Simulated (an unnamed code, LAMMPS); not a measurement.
# A frame of liquid (Cs,Na,K)(Cl,F) from 1300 K, run at 900 K (64 atoms): a short ab initio trajectory

Aim: follow a frame of liquid (Cs,Na,K)(Cl,F) from 1300 K, run at 900 K (64 atoms) for a short time with forces from DFT, then look at structure and electrons in the last frame.

Method: Kohn-Sham DFT, LDA, PAW (set soft_2), plane waves, in the unnamed code.

## 1. The starting structure

The cell holds 64 atoms: 8 Cs, 18 Na, 6 K, 9 Cl and 23 F. Cell: a = 12.302 Å, b = 12.302 Å, c = 12.302 Å, α = 90.0°, β = 90.0°, γ = 90.0°. 64 atoms (8 Cs, 18 Na, 6 K, 9 Cl, 23 F) placed at random at 2.2 g/cm³, melted at 1800 K for 10 ps at fixed volume with the Lennard-Jones and Coulomb ion parameters for SPC/E (Joung and Cheatham, J. Phys. Chem. B 112, 9020 (2008)), full charges. Snapshot at the end of a hold of 20 ps at 1300 K and fixed volume.

Limits known from the start: The starting topology of bonds comes from the classical model, and needn't be the one that DFT or experiment would give. The cell was made at 1300 K but the dynamics is set to 900 K: the trajectory isn't one at 1300 K. The ion parameters were fitted for water, not for melts, so the starting structure of this cell may lie well off the real melt's. Sampling is at Γ alone, for a cell whose shortest periodic width is 12 Å. The levels lack spin–orbit coupling, which is large for the heavy elements here.

## 2. How the cell was made

A classical potential supplies the starting structure, since it reaches far longer times than DFT.

This step: classical MD, Lennard-Jones and Coulomb ion parameters for SPC/E (Joung and Cheatham, J. Phys. Chem. B 112, 9020 (2008)), full charges (LAMMPS 22 Jul 2025 - Update 4).

Contents of in.lmp:

```
# melt-quench of Cs8Na18K6Cl9F23
units metal
atom_style charge
boundary p p p
region box block 0 12.3019 0 12.3019 0 12.3019
create_box 5 box
mass 1 132.9055   # Cs
mass 2 22.9898   # Na
mass 3 39.0983   # K
mass 4 35.4500   # Cl
mass 5 18.9984   # F
create_atoms 1 random 8 335744 NULL overlap 2.2 maxtry 2000
create_atoms 2 random 18 335751 NULL overlap 2.2 maxtry 2000
create_atoms 3 random 6 335758 NULL overlap 2.2 maxtry 2000
create_atoms 4 random 9 335765 NULL overlap 2.2 maxtry 2000
create_atoms 5 random 23 335772 NULL overlap 2.2 maxtry 2000
pair_style lj/cut/coul/long 9.0
pair_modify mix arithmetic tail yes
pair_coeff 1 1 0.003897 3.6010   # Cs
pair_coeff 2 2 0.015292 2.1595   # Na
pair_coeff 3 3 0.018634 2.8384   # K
pair_coeff 4 4 0.000554 4.8305   # Cl
pair_coeff 5 5 0.000321 4.0215   # F
set type 1 charge 1
set type 2 charge 1
set type 3 charge 1
set type 4 charge -1
set type 5 charge -1
kspace_style pppm 1.0e-4
neigh_modify delay 0 every 1 check yes
thermo_style custom step time temp pe press density
thermo_modify norm yes
timestep 0.002
thermo 100
# [... 18 lines left out ...]
compute msd all msd com yes
thermo 2500
fix md all nvt temp 1300 1300 0.2
run 10000 post no
print "== T1300: mean square displacement over the hold $(c_msd[4]:%.2f) A^2"
unfix md
uncompute msd
write_dump all custom T1300.dump id type xs ys zs modify sort id
```

Started as:

```console
> lmp -in in.lmp -log none -nocite
```

The program printed:

```text
LAMMPS (22 Jul 2025 - Update 4)
Created orthogonal box = (0 0 0) to (12.3019 12.3019 12.3019)
Created 8 atoms
Created 18 atoms
Created 6 atoms
Created 9 atoms
Created 23 atoms
PPPM initialization ...
  G vector (1/distance) = 0.31523919
  grid = 9 9 9
  estimated relative force accuracy = 5.5808784e-05
   Step          Time           Temp          PotEng         Press         Density
         0   0              0             -0.33638967     314607.61      2.2009917
        78   0.156          0             -4.1437223     -11509.807      2.2009917
Minimization stats:
  Stopping criterion = energy tolerance
  Energy initial, next-to-last, final =
    -0.336389671022841   -4.1434375560273  -4.14372231952434
  Force two-norm initial, final = 167.46146 0.32686723
  Iterations, force evaluations = 78 97
   Step          Time           Temp          PotEng         Press         Density
[... 8 lines left out ...]
      3332   6.664          1802.4291     -3.9171512     -2713.7403      2.2009917
      4165   8.33           2014.2055     -3.8849571      6752.3301      2.2009917
      4998   9.996          1773.2674     -3.8825874      7700.9161      2.2009917
      5831   11.662         1390.2904     -3.904175       11488.193      2.2009917
[... 1 line left out ...]
   Step          Time           Temp          PotEng         Press         Density
[... 5 lines left out ...]
   Step          Time           Temp          PotEng         Press         Density
[... 2 lines left out ...]
     12500   25             1265.504      -3.9863025      4410.4651      2.2009917
     15000   30             1272.3558     -3.9827975     -2923.7047      2.2009917
     17500   35             1387.6306     -3.9872752      4320.9296      2.2009917
     18500   37             1348.2885     -3.9785788     -878.23341      2.2009917
== T1300: mean square displacement over the hold 44.68 A^2
```

## 3. Dynamics at 900 K

A Nosé–Hoover thermostat steers the temperature while disturbing the dynamics little. The time step is 1.0 fs.

Contents of input.yaml:

```yaml
crystal:
  lattice:
    - [12.3019, 0.0, 0.0]
    - [0.0, 12.3019, 0.0]
    - [0.0, 0.0, 12.3019]
  atoms:
    - { symbol: Cs, position: [0.71888, 0.55053, 0.80236] }
    - { symbol: Cs, position: [0.0747, 0.62813, 0.64783] }
    - { symbol: Cs, position: [0.97987, 0.23642, 0.64854] }
    - { symbol: Cs, position: [0.47554, 0.80898, 0.92818] }
    - { symbol: Cs, position: [0.17994, 0.10567, 0.00898] }
    - { symbol: Cs, position: [0.81964, 0.80794, 0.04152] }
    - { symbol: Cs, position: [0.56404, 0.23261, 0.17954] }
    - { symbol: Cs, position: [0.97279, 0.86051, 0.36759] }
    - { symbol: Na, position: [0.95712, 0.40115, 0.95522] }
    - { symbol: Na, position: [0.78616, 0.46019, 0.26104] }
    - { symbol: Na, position: [0.16292, 0.00779, 0.62565] }
    - { symbol: Na, position: [0.40024, 0.18492, 0.41968] }
    - { symbol: Na, position: [0.15648, 0.83281, 0.09748] }
    - { symbol: Na, position: [0.36461, 0.81899, 0.21962] }
    - { symbol: Na, position: [0.33763, 0.17834, 0.64815] }
    - { symbol: Na, position: [0.74993, 0.58904, 0.47388] }
    - { symbol: Na, position: [0.55658, 0.97192, 0.21679] }
    - { symbol: Na, position: [0.11032, 0.63126, 0.91302] }
    - { symbol: Na, position: [0.61156, 0.65235, 0.27476] }
    - { symbol: Na, position: [0.79226, 0.21566, 0.39454] }
    - { symbol: Na, position: [0.23563, 0.58725, 0.22229] }
    - { symbol: Na, position: [0.46913, 0.50777, 0.48396] }
    - { symbol: Na, position: [0.58224, 0.77534, 0.6568] }
    - { symbol: Na, position: [0.62952, 0.9368, 0.44062] }
    - { symbol: Na, position: [0.88285, 0.11303, 0.13344] }
    - { symbol: Na, position: [0.69952, 0.07757, 0.91007] }
    - { symbol: K, position: [0.46644, 0.53441, 0.06316] }
    - { symbol: K, position: [0.87648, 0.8726, 0.68547] }
    - { symbol: K, position: [0.30533, 0.73887, 0.46975] }
    - { symbol: K, position: [0.30171, 0.3518, 0.94959] }
    - { symbol: K, position: [0.06856, 0.33601, 0.2979] }
    - { symbol: K, position: [0.24389, 0.37824, 0.6216] }
    - { symbol: Cl, position: [0.14296, 0.85417, 0.84691] }
    - { symbol: Cl, position: [0.20227, 0.51711, 0.4486] }
    - { symbol: Cl, position: [0.84217, 0.04798, 0.53054] }
    - { symbol: Cl, position: [0.93737, 0.58938, 0.15652] }
    - { symbol: Cl, position: [0.61014, 0.38248, 0.95551] }
    - { symbol: Cl, position: [0.92165, 0.16483, 0.91041] }
    - { symbol: Cl, position: [0.44427, 0.97743, 0.64828] }
    - { symbol: Cl, position: [0.88713, 0.39748, 0.48703] }
    - { symbol: Cl, position: [0.40252, 0.6265, 0.66601] }
    - { symbol: F, position: [0.60943, 0.70268, 0.08391] }
    - { symbol: F, position: [0.63719, 0.48986, 0.36655] }
    - { symbol: F, position: [0.54286, 0.10858, 0.34532] }
    - { symbol: F, position: [0.81697, 0.66406, 0.62955] }
    - { symbol: F, position: [0.66103, 0.89383, 0.83629] }
    - { symbol: F, position: [0.26373, 0.68324, 0.05221] }
    - { symbol: F, position: [0.00363, 0.95366, 0.11165] }
    - { symbol: F, position: [0.41718, 0.3143, 0.54461] }
    - { symbol: F, position: [0.13787, 0.47798, 0.78531] }
    - { symbol: F, position: [0.05005, 0.8544, 0.57192] }
    - { symbol: F, position: [0.62171, 0.71765, 0.47153] }
    - { symbol: F, position: [0.41804, 0.5803, 0.26999] }
    - { symbol: F, position: [0.46384, 0.88975, 0.3639] }
    - { symbol: F, position: [0.73812, 0.88586, 0.29292] }
    - { symbol: F, position: [0.67493, 0.06979, 0.09633] }
    - { symbol: F, position: [0.85152, 0.29445, 0.23314] }
    - { symbol: F, position: [0.23398, 0.2132, 0.7938] }
    - { symbol: F, position: [0.9263, 0.65566, 0.89264] }
    - { symbol: F, position: [0.37636, 0.96451, 0.09736] }
    - { symbol: F, position: [0.18096, 0.76479, 0.27746] }
    - { symbol: F, position: [0.11655, 0.32323, 0.06734] }
    - { symbol: F, position: [0.19456, 0.15748, 0.49422] }
    - { symbol: F, position: [0.39403, 0.35751, 0.11542] }
kpoints:
  mp_grid: { grid: [1, 1, 1] }
hamiltonian:
  xc: lda
scf:
  occupations: { method: fermi_dirac, width: 0.078 }
output:
  forces: true
md:
  timestep: 1.0
  n_steps: 157
  ensemble: nvt_nose_hoover
  temperature: 900
  initial_velocities: maxwell_boltzmann
  seed: 1005
```

Started as:

```console
> dft run input.yaml --threads 4 --pin off --max-ram 8192MiB --backend cpu --events-out ev --progress --plain --runs-dir out
```

The program printed:

```text
Warning: md: disabling space-group detection — thermal motion breaks the input geometry's symmetry, so no spatial operation reduces the k-mesh or symmetrises the density; time reversal is kept, so that k and −k are solved as one point where they differ and the mesh holds both, and exact exchange and, on two spinor components, a DFT+U term hold to it where the run has them: [...]
Engine: dft, aarch64-unknown-linux-gnu
Pseudopotentials: kind: paw
Pseudopotential: Cs, paw, valence charge 9, recommended cutoff 420 eV (normal), Cs.paw
Pseudopotential: Na, paw, valence charge 9, recommended cutoff 420 eV (normal), Na.paw
Pseudopotential: K, paw, valence charge 9, recommended cutoff 420 eV (normal), K.paw
Pseudopotential: Cl, paw, valence charge 7, recommended cutoff 420 eV (normal), Cl.paw
Pseudopotential: F, paw, valence charge 7, recommended cutoff 420 eV (normal), F.paw
[... 3 lines on functional and potentials left out ...]
Crystal: 64 atoms, lattice volume = 1861.729 Å³
Basis set: ecut = 420 eV, 36377 PW (Γ)
Bands: 320, of which v1, the nominal top of the filled ones, is band 256 counted from 1 (255 counted from 0)
Symmetry: 1 space group operations
k-points: 1
[... 16 lines on functional and potentials left out ...]
Initial density: superposition of atomic densities (neutral atoms: chi_scale 0, normalization atom), corrected by the library's trained network
Initial wavefunctions: pseudopotential atomic-orbital guess
Functional: x = slater, c = lda
SCF iter   1: F=—  HF=-107141.688701 eV  |F-HF|=—  |Δ(HF+E_count)|=         —  Δρ=1.04e-2  dr2=1.57e0  ethr=1.77e-3  ⟨swp⟩=6.0  Hψ=1239  notcnv=0  defer=41
preconditioner: auto → Resta (q_TF=auto, 2.200 Å⁻¹)  ε∞=3.1  [insulator: Δε(μ)=2.841 eV  Ē_g=10.277 eV  σ=0.078 eV  W_gap=1.00  n_scr=340 (ndim 8)  ℏωp=14.8 eV  f_vac=0.284  D(μ)=0.00/eV (n_scr^D=0)  ε∞_Penn≈3.1]
SCF iter   2: F=—  HF=-107141.292353 eV  |F-HF|=—  |Δ(HF+E_count)|=   3.96e-1  Δρ=4.61e-3  dr2=1.88e-1  ethr=3.07e-4  ⟨swp⟩=2.0  Hψ=553  notcnv=0  defer=56
SCF iter   3: F=—  HF=-107141.243697 eV  |F-HF|=—  |Δ(HF+E_count)|=   4.87e-2  Δρ=1.39e-3  dr2=3.48e-2  ethr=3.67e-5  ⟨swp⟩=2.0  Hψ=441  notcnv=0  defer=56
SCF iter   4: F=—  HF=-107141.235581 eV  |F-HF|=—  |Δ(HF+E_count)|=   8.12e-3  Δρ=4.62e-4  dr2=4.86e-3  ethr=6.80e-6  ⟨swp⟩=2.0  Hψ=350  notcnv=0  defer=56
SCF iter   5: F=—  HF=-107141.234968 eV  |F-HF|=—  |Δ(HF+E_count)|=   6.13e-4  Δρ=2.61e-4  dr2=1.10e-3  ethr=9.50e-7  ⟨swp⟩=2.0  Hψ=439  notcnv=0  defer=56
SCF iter   6: F=—  HF=-107141.234831 eV  |F-HF|=—  |Δ(HF+E_count)|=   1.36e-4  Δρ=7.27e-5  dr2=1.46e-4  ethr=2.15e-7  ⟨swp⟩=2.0  Hψ=439  notcnv=0  defer=56
SCF iter   7: F=—  HF=-107141.234794 eV  |F-HF|=—  |Δ(HF+E_count)|=   3.78e-5  Δρ=2.93e-5  dr2=1.75e-5  ethr=2.86e-8  ⟨swp⟩=2.0  Hψ=416  notcnv=0  defer=56
SCF iter   8: F=—  HF=-107141.237485 eV  |F-HF|=—  |Δ(HF+E_count)|=   2.69e-3  Δρ=1.82e-5  dr2=5.04e-6  ethr=3.41e-9  ⟨swp⟩=2.0  Hψ=549  notcnv=0  defer=56
SCF iter   9: F=—  HF=-107141.237485 eV  |F-HF|=—  |Δ(HF+E_count)|=   4.62e-7  Δρ=3.74e-6  dr2=4.78e-7  ethr=9.84e-10  ⟨swp⟩=2.0  Hψ=439  notcnv=0  defer=56
SCF iter  10: F=—  HF=-107141.237486 eV  |F-HF|=—  |Δ(HF+E_count)|=   4.79e-7  Δρ=1.56e-6  dr2=7.10e-8  ethr=9.33e-11  ⟨swp⟩=2.0  Hψ=493  notcnv=0  defer=56
SCF iter  11: F=-107141.237486 eV  HF=-107141.237486 eV  |F-HF|=4.38e-9  |Δ(HF+E_count)|=   9.63e-8  Δρ=1.48e-6  dr2=3.15e-8  ethr=1.25e-11  ⟨swp⟩=4.0  Hψ=909  notcnv=0
SCF 1 converged in 11 iterations: F = -107141.237486 eV  dr2 = 3.15e-8
  greatest PAW one-centre occupation: 0.999 electrons in one spin orbital (limit 2), on the Na atom at site 15 (counted from 0), in its partial waves of l = 0
md step     0: t =     0.00 fs  T =   900.0 K  F+E_penalty+E_count = -107141.23748588 eV  E_kin = 7.329042 eV  conserved = -107133.90844394 eV  (11 SCF iters)
[... from here on, the SCF cycles and remarks between the steps are left out ...]
md step     1: t =     1.00 fs  T =   902.8 K  F+E_penalty+E_count = -107141.26042699 eV  E_kin = 7.351971 eV  conserved = -107133.90845573 eV  (8 SCF iters)
md step     2: t =     2.00 fs  T =   905.6 K  F+E_penalty+E_count = -107141.28320282 eV  E_kin = 7.374727 eV  conserved = -107133.90846965 eV  (8 SCF iters)
md step     3: t =     3.00 fs  T =   908.4 K  F+E_penalty+E_count = -107141.30562102 eV  E_kin = 7.397116 eV  conserved = -107133.90848529 eV  (8 SCF iters)
md step     4: t =     4.00 fs  T =   911.0 K  F+E_penalty+E_count = -107141.32747465 eV  E_kin = 7.418924 eV  conserved = -107133.90850222 eV  (8 SCF iters)
md step     5: t =     5.00 fs  T =   913.6 K  F+E_penalty+E_count = -107141.34854645 eV  E_kin = 7.439933 eV  conserved = -107133.90851857 eV  (3 SCF iters)
md step     6: t =     6.00 fs  T =   916.1 K  F+E_penalty+E_count = -107141.36861395 eV  E_kin = 7.459917 eV  conserved = -107133.90853332 eV  (2 SCF iters)
md step     7: t =     7.00 fs  T =   918.4 K  F+E_penalty+E_count = -107141.38745515 eV  E_kin = 7.478646 eV  conserved = -107133.90854865 eV  (3 SCF iters)
md step     8: t =     8.00 fs  T =   920.5 K  F+E_penalty+E_count = -107141.40485526 eV  E_kin = 7.495903 eV  conserved = -107133.90856559 eV  (2 SCF iters)
md step     9: t =     9.00 fs  T =   922.4 K  F+E_penalty+E_count = -107141.42061368 eV  E_kin = 7.511483 eV  conserved = -107133.90858268 eV  (3 SCF iters)
md step    10: t =    10.00 fs  T =   924.1 K  F+E_penalty+E_count = -107141.43455167 eV  E_kin = 7.525206 eV  conserved = -107133.90859803 eV  (8 SCF iters)
md step    11: t =    11.00 fs  T =   925.5 K  F+E_penalty+E_count = -107141.44651987 eV  E_kin = 7.536923 eV  conserved = -107133.90860882 eV  (3 SCF iters)
md step    12: t =    12.00 fs  T =   926.7 K  F+E_penalty+E_count = -107141.45640613 eV  E_kin = 7.546518 eV  conserved = -107133.90861646 eV  (3 SCF iters)
md step    13: t =    13.00 fs  T =   927.6 K  F+E_penalty+E_count = -107141.46414281 eV  E_kin = 7.553919 eV  conserved = -107133.90862385 eV  (3 SCF iters)
md step    14: t =    14.00 fs  T =   928.3 K  F+E_penalty+E_count = -107141.46971333 eV  E_kin = 7.559110 eV  conserved = -107133.90862747 eV  (3 SCF iters)
md step    15: t =    15.00 fs  T =   928.6 K  F+E_penalty+E_count = -107141.47315789 eV  E_kin = 7.562136 eV  conserved = -107133.90862134 eV  (2 SCF iters)
md step    16: t =    16.00 fs  T =   928.7 K  F+E_penalty+E_count = -107141.47457702 eV  E_kin = 7.563094 eV  conserved = -107133.90860974 eV  (3 SCF iters)
md step    17: t =    17.00 fs  T =   928.6 K  F+E_penalty+E_count = -107141.47413351 eV  E_kin = 7.562139 eV  conserved = -107133.90859943 eV  (3 SCF iters)
md step    18: t =    18.00 fs  T =   928.3 K  F+E_penalty+E_count = -107141.47205150 eV  E_kin = 7.559497 eV  conserved = -107133.90858810 eV  (2 SCF iters)
md step    19: t =    19.00 fs  T =   927.8 K  F+E_penalty+E_count = -107141.46861246 eV  E_kin = 7.555454 eV  conserved = -107133.90857328 eV  (4 SCF iters)
md step    20: t =    20.00 fs  T =   927.2 K  F+E_penalty+E_count = -107141.46414798 eV  E_kin = 7.550341 eV  conserved = -107133.90855515 eV  (8 SCF iters)
md step    21: t =    21.00 fs  T =   926.5 K  F+E_penalty+E_count = -107141.45902970 eV  E_kin = 7.544530 eV  conserved = -107133.90853466 eV  (3 SCF iters)
md step    22: t =    22.00 fs  T =   925.7 K  F+E_penalty+E_count = -107141.45365605 eV  E_kin = 7.538419 eV  conserved = -107133.90851378 eV  (3 SCF iters)
md step    23: t =    23.00 fs  T =   925.0 K  F+E_penalty+E_count = -107141.44843637 eV  E_kin = 7.532418 eV  conserved = -107133.90849218 eV  (3 SCF iters)
[...]
md step   150: t =   150.00 fs  T =  1001.5 K  F+E_penalty+E_count = -107143.21519792 eV  E_kin = 8.155251 eV  conserved = -107133.90909139 eV  (8 SCF iters)
md step   151: t =   151.00 fs  T =   993.0 K  F+E_penalty+E_count = -107143.17181272 eV  E_kin = 8.086755 eV  conserved = -107133.90902381 eV  (4 SCF iters)
md step   152: t =   152.00 fs  T =   984.4 K  F+E_penalty+E_count = -107143.12709680 eV  E_kin = 8.016737 eV  conserved = -107133.90896580 eV  (3 SCF iters)
md step   153: t =   153.00 fs  T =   975.8 K  F+E_penalty+E_count = -107143.08199117 eV  E_kin = 7.946167 eV  conserved = -107133.90892020 eV  (3 SCF iters)
md step   154: t =   154.00 fs  T =   967.1 K  F+E_penalty+E_count = -107143.03724624 eV  E_kin = 7.875819 eV  conserved = -107133.90889104 eV  (3 SCF iters)
md step   155: t =   155.00 fs  T =   958.6 K  F+E_penalty+E_count = -107142.99338448 eV  E_kin = 7.806241 eV  conserved = -107133.90887867 eV  (3 SCF iters)
md step   156: t =   156.00 fs  T =   950.2 K  F+E_penalty+E_count = -107142.95068423 eV  E_kin = 7.737737 eV  conserved = -107133.90888137 eV  (3 SCF iters)
md step   157: t =   157.00 fs  T =   941.9 K  F+E_penalty+E_count = -107142.90918900 eV  E_kin = 7.670376 eV  conserved = -107133.90889694 eV  (8 SCF iters)
SCF converged after 8 iterations
Free energy (F): -107142.909189 eV
Harris-Foulkes:  -107142.909189 eV  (|F-HF|=9.90e-9)
Internal energy: -107142.909188 eV  (E = F + TS)
E sigma→0 (E₀):  -107142.909188 eV
Entropy (-TS):   -0.000001 eV (-0.000 meV/atom)
Fermi energy:    2.009294 eV
--- Per-component energies (eV) ---
  E_band       = -6834.978714
  E_kinetic    = 11015.351043
  E_local      = -62128.950936  (includes V_loc(G=0)·N_el)
  E_nonlocal   = 4465.853533
  E_hartree    = 24372.071251
  E_xc         = -5626.568250
  E_vxc        = -6319.444084  (∫ρ·V_xc dr)
  E_paw        = -58017.648215  (= ΣΔE_a)
  E_vpaw       = -2611.982611  (= ΣTr[D̂ρ^β])
  E_aug_tail   = 0.047083  (compensation charges beyond the density's cutoff)
  E_ewald      = -21233.629383
  E_core_change = 10.564685  (= ΣΔE_core)
  E_smearing   = -0.000001  (= −TS)
  E_closure    = 0.000000  (closes the sum)
  Σ components = -107142.909189   (vs F -107142.909189, Δ=0.00e0)
--- Forces (eV/Å), atoms counted from 1 ---
  atom   1  Cs     0.53261453    -0.88065340    -0.80018531
  atom   2  Cs    -0.47312986    -0.13797640     0.26540803
  atom   3  Cs    -0.04278289     0.10871373    -0.14245612
  atom   4  Cs     0.25805626    -0.04408636     0.45517928
  atom   5  Cs     0.29376047     0.43044426    -0.23755842
  atom   6  Cs    -0.03769336     0.16807550    -0.34046445
  atom   7  Cs     0.21274434    -0.66974147     0.30932440
  atom   8  Cs     0.37506430    -0.02796753     0.01678407
  atom   9  Na    -0.85072871     1.37837553    -1.57575953
  atom  10  Na     0.00740500    -0.12325773    -0.38399012
  atom  11  Na     0.06293566     0.34135799    -0.54948747
  atom  12  Na    -0.36686377    -0.16771709    -0.05409076
  atom  13  Na     0.09153345    -0.79477750     0.21111590
  atom  14  Na    -0.47988400    -0.27455439    -0.45080758
[...]
atom  63  F     -0.33111182    -0.56049828    -0.01909552
  atom  64  F     -0.86249159     0.01913562    -0.09936491
  max |Σ_I F_I| component: 1.40e-4 eV/Å
--- MD trajectory: 157 steps, t = 0.0 → 157.0 fs ---
  final state: T = 941.9 K   F+E_penalty+E_count = -107142.90918900 eV   E_kin = 7.670376 eV
  conserved energy: peak-to-peak 1.744e-3 eV (2.725e-5 eV/atom) over 157.0 fs
```

It took 21 min on 4 threads of Arm Neoverse V1, shared host; peak memory 2 GiB.

Reading the cycles: dr2 is the Hartree energy of the density residual (eV), the measure of convergence; HF is the Harris–Foulkes estimate of the energy, which meets the free energy F at convergence.

The program notes that it switched symmetry off.

(Part 1 of 2 ends here.)

[Logs are printed without paths, hosts, clocks, repeated set-up lines and the standing remarks that a program may print on its own settings, such as how far it seeks lower states.]

[Hosts, paths, dates, database ids (printed as entryN), source tags and the programs' standing remarks are cut or masked in the printed files.]
